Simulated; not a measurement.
# ZnSe (Stilleite, F-43m) under biaxial strain in the (001) plane, part 3 of 3

Aim: how do the optical modes of ZnSe (Stilleite, F-43m) shift and split under this strain?

DFT PBE, scalar-relativistic, plane waves, PAW; PAW set soft_1.

So far, mean high-frequency dielectric constant: step 4 (modes at rest) 7.36; step 6 (strain 4 %) 7.59.

## 8. Zone-centre modes of the member: biaxial strain of -4 % in the (001) plane

The zone-centre modes follow for biaxial strain of -4 % in the (001) plane, with the response to a field.

input.yaml reads:

```yaml
crystal:
  lattice:
    - [0.0, 2.7516619374, 2.9935983019]
    - [2.7516619374, 0.0, 2.9935983019]
    - [2.7516619374, 2.7516619374, 0.0]
  atoms:
    - { symbol: Zn, position: [0.0, 0.0, 0.0] }
    - { symbol: Se, position: [0.75, 0.75, 0.75] }
kpoints:
  mp_grid: { grid: [12, 12, 12] }
hamiltonian:
  xc: pbe
  pseudopotentials: { kind: paw, paw: { folder: soft_1 } }
scf:
  occupations: { method: fixed }
output:
  eigenvalues: true
phonons:
  method: dfpt
  dielectric: true
  rigid_motions: translations
```

On the command line:

```
dft run input.yaml --threads 4 --pin off --max-ram 10240MiB --backend cpu --events-out ev --progress --plain --runs-dir out
```

Numbers of over 12 decimals in the logs are rounded to 6 here.

The program printed:

```text
[...]
Crystal: 2 atoms, lattice volume = 45.333 Å³
Basis set: ecut = 420 eV, 903 PW (Γ), exchange–correlation on 60×60×60 points (8 copies of the dense FFT grid, shifted against one another)
Bands: 18, of which v1, the nominal top of the filled ones, is band 14 counted from 1 (13 counted from 0)
Symmetry: 8 space group operations
k-points: 868 of 1728 (irreducible under 1 space group operation, time reversal used)
[...]
optical modes at Γ + LO–TO along q̂ = [1.0000, 0.0000, 0.0000]:
      ω (cm⁻¹)  modes    IR ((D/Å)²/amu)
[...]
optical modes at Γ + LO–TO along q̂ = [0.0000, 1.0000, 0.0000]:
      ω (cm⁻¹)  modes    IR ((D/Å)²/amu)
[...]
210.54      1             3.2177
        240.09      1             2.5000
  optical modes at Γ + LO–TO along q̂ = [0.0000, 0.0000, 1.0000]:
      ω (cm⁻¹)  modes    IR ((D/Å)²/amu)
        203.50      2             5.0001
        253.75      1             3.2177
[key lines of the parts left out:]
SCF converged after 10 iterations
Free energy (F): -8789.510797 eV
Fermi energy:    6.708190 eV
```

It took 5.9 min on 4 threads of AMD EPYC (Zen 3), shared host; peak memory 3.5 GiB; 21 min of CPU time.

This step gave:

```
sum-rule residual before enforcement                    : 1.34e-4 eV/Å²
miss of the charge sum rule                             : 0.001002 e
estimated error of the dielectric tensor                : 0.02066
estimated error of the Born charges                     : 0.01753 e
highest optical mode at the zone centre (no LO-TO term) : 210.5 cm⁻¹
lowest optical zone-centre mode                         : 203.5 cm⁻¹
mean high-frequency dielectric constant                 : 7.347
largest Born charge (third of the trace)                : 2.057 e
mean static dielectric constant                         : 10.38
top of the zone-centre spectrum with the field          : 253.8 cm⁻¹
```

Without the LO-TO term. Patterns of degenerate modes are one choice out of their space. The modes at Γ (shares of kinetic energy by element, %):

```csv
mode,frequency (cm⁻¹),symmetry,Zn %,Se %
1,0.0,acoustic,45,55
2,0.0,acoustic,45,55
3,0.0,acoustic,45,55
4,203.5,E,55,45
5,203.5,E,55,45
6,210.5,B2,55,45
```

Transverse modes. Lines of the infrared spectrum (strongest = 100):

```
position (cm⁻¹)  label  relative intensity
            204      E                 100
            210     B2                  64
```

Without the LO-TO term the lowest optical mode is real, 204 cm⁻¹, and the highest lies at 210.5 cm⁻¹.

The log warns of the k mesh: “the force constants stand on the 12×12×12 k-mesh, whose period is 11.67 times the interband length at k = (0.0000, 0.0000, 0.0000), direct gap 1.148 eV, under 14: take them and everything formed from them as unconverged”. So the frequencies of this run count as unconverged too.

## 9. All members side by side

The members are set side by side, also those not shown above.

Stress is positive in compression; energies are extrapolated to zero smearing, and E0 is that at rest; the axis is the normal of the plane; the edges not held and the atoms are relaxed in each cell. State of the crystal along the series:

```csv
strain (%),in-plane stress (GPa),free strain along [001] (%),E - E0 (meV/atom),gap on mesh (eV),ε∞ along the axis,"ε∞ across the axis, mean",ε0 along the axis,"ε0 across the axis, mean","largest Born charge in size, a third of the trace (e)","top mode with the field, highest of q along x, y and z (cm⁻¹)"
-4,3.348,4.441,18.93,1.148,7.547,7.247,10.96,10.09,2.057,253.8
-3,2.433,3.348,10.43,1.156,7.478,7.255,10.89,10.21,2.066,249
-2,1.573,2.245,4.544,1.158,7.425,7.278,10.84,10.36,2.076,244.4
-1,0.7652,1.131,1.115,1.156,7.386,7.313,10.8,10.55,2.088,239.8
0,0.007079,0,0,1.15,7.362,7.362,10.76,10.76,2.1,235.3
1,-0.71,-1.136,1.05,1.067,7.352,7.423,10.74,11.02,2.115,233.8
2,-1.383,-2.292,4.133,0.9875,7.357,7.497,10.74,11.31,2.13,232.2
3,-2.016,-3.466,9.121,0.9109,7.378,7.584,10.74,11.64,2.146,230.4
4,-2.612,-4.66,15.89,0.837,7.414,7.685,10.75,12.03,2.163,228.5
```

Without the LO-TO term; optical modes are counted from below at rest and tracked from member to member by their patterns, and modes that stay within 0.3 cm⁻¹ of each other stand once; labels, where given, are those at rest; the edges not held and the atoms are relaxed in each cell. Optical modes along the series:

```csv
strain (%),"optical mode 1 T2, singlet (cm⁻¹)","optical mode 2 T2, doublet (cm⁻¹)"
-4,210.5,203.5
-3,206.3,201.6
-2,202.3,199.5
-1,198.4,197.1
0,194.6,194.6
1,191,191.9
2,187.6,189
3,184.3,185.9
4,181.2,182.7
```

Value and slope at zero strain of a cubic (a lower polynomial where under five rows exist) through the rows within 2 % of rest. Slopes at rest:

```csv
mode,frequency (cm⁻¹),shift per percent of strain (cm⁻¹),shift per GPa of compressive stress (cm⁻¹)
"optical mode 1 T2, singlet",194.6,-3.67,4.98
"optical mode 2 T2, doublet",194.6,-2.62,3.55
```

## 10. Summary of results

```
members                                                          : 9
highest optical mode at the zone centre (no LO-TO term), at rest : 194.6 cm⁻¹
biaxial modulus in the (001) plane                               : 73.7 GPa
optical mode 1 T2, singlet, shift per percent                    : -3.67 cm⁻¹
optical mode 2 T2, doublet, shift per percent                    : -2.62 cm⁻¹
```

In words: The stress changes by 0.74 GPa for each percent, a biaxial modulus of 74 GPa in the (001) plane. For each percent the free edge responds with -1.13 %. The strain lowers the symmetry: the level at 194.6 cm⁻¹ splits, into 210.5 and 203.5 cm⁻¹ at -4 %. The fastest shift in the table of slopes is -3.7 cm⁻¹ for each percent (optical mode 1 T2, singlet), or 5.0 cm⁻¹ for each GPa of compressive stress. For small strain, the measured shift of a line that Raman or infrared light can see, divided by its slope, estimates the stress, if the state of stress is of this kind. For infrared-active modes these slopes hold for the transverse lines; longitudinal ones carry the field and shift otherwise. With the field response the log warns that the k mesh is coarse for the force constants too, so the frequencies are to be taken as unconverged. These are harmonic frequencies at zero temperature: anharmonic shifts, linewidths and thermal expansion are left out. Only the zone centre was solved, so an instability at another wavevector cannot show here.

[Logs are printed without paths, hosts, clocks, repeated set-up lines and the standing remarks that a program may print on its own settings, such as how far it seeks lower states.]

[Hosts, paths, dates, database ids (printed as entryN), source tags and the programs' standing remarks are cut or masked in the printed files.]
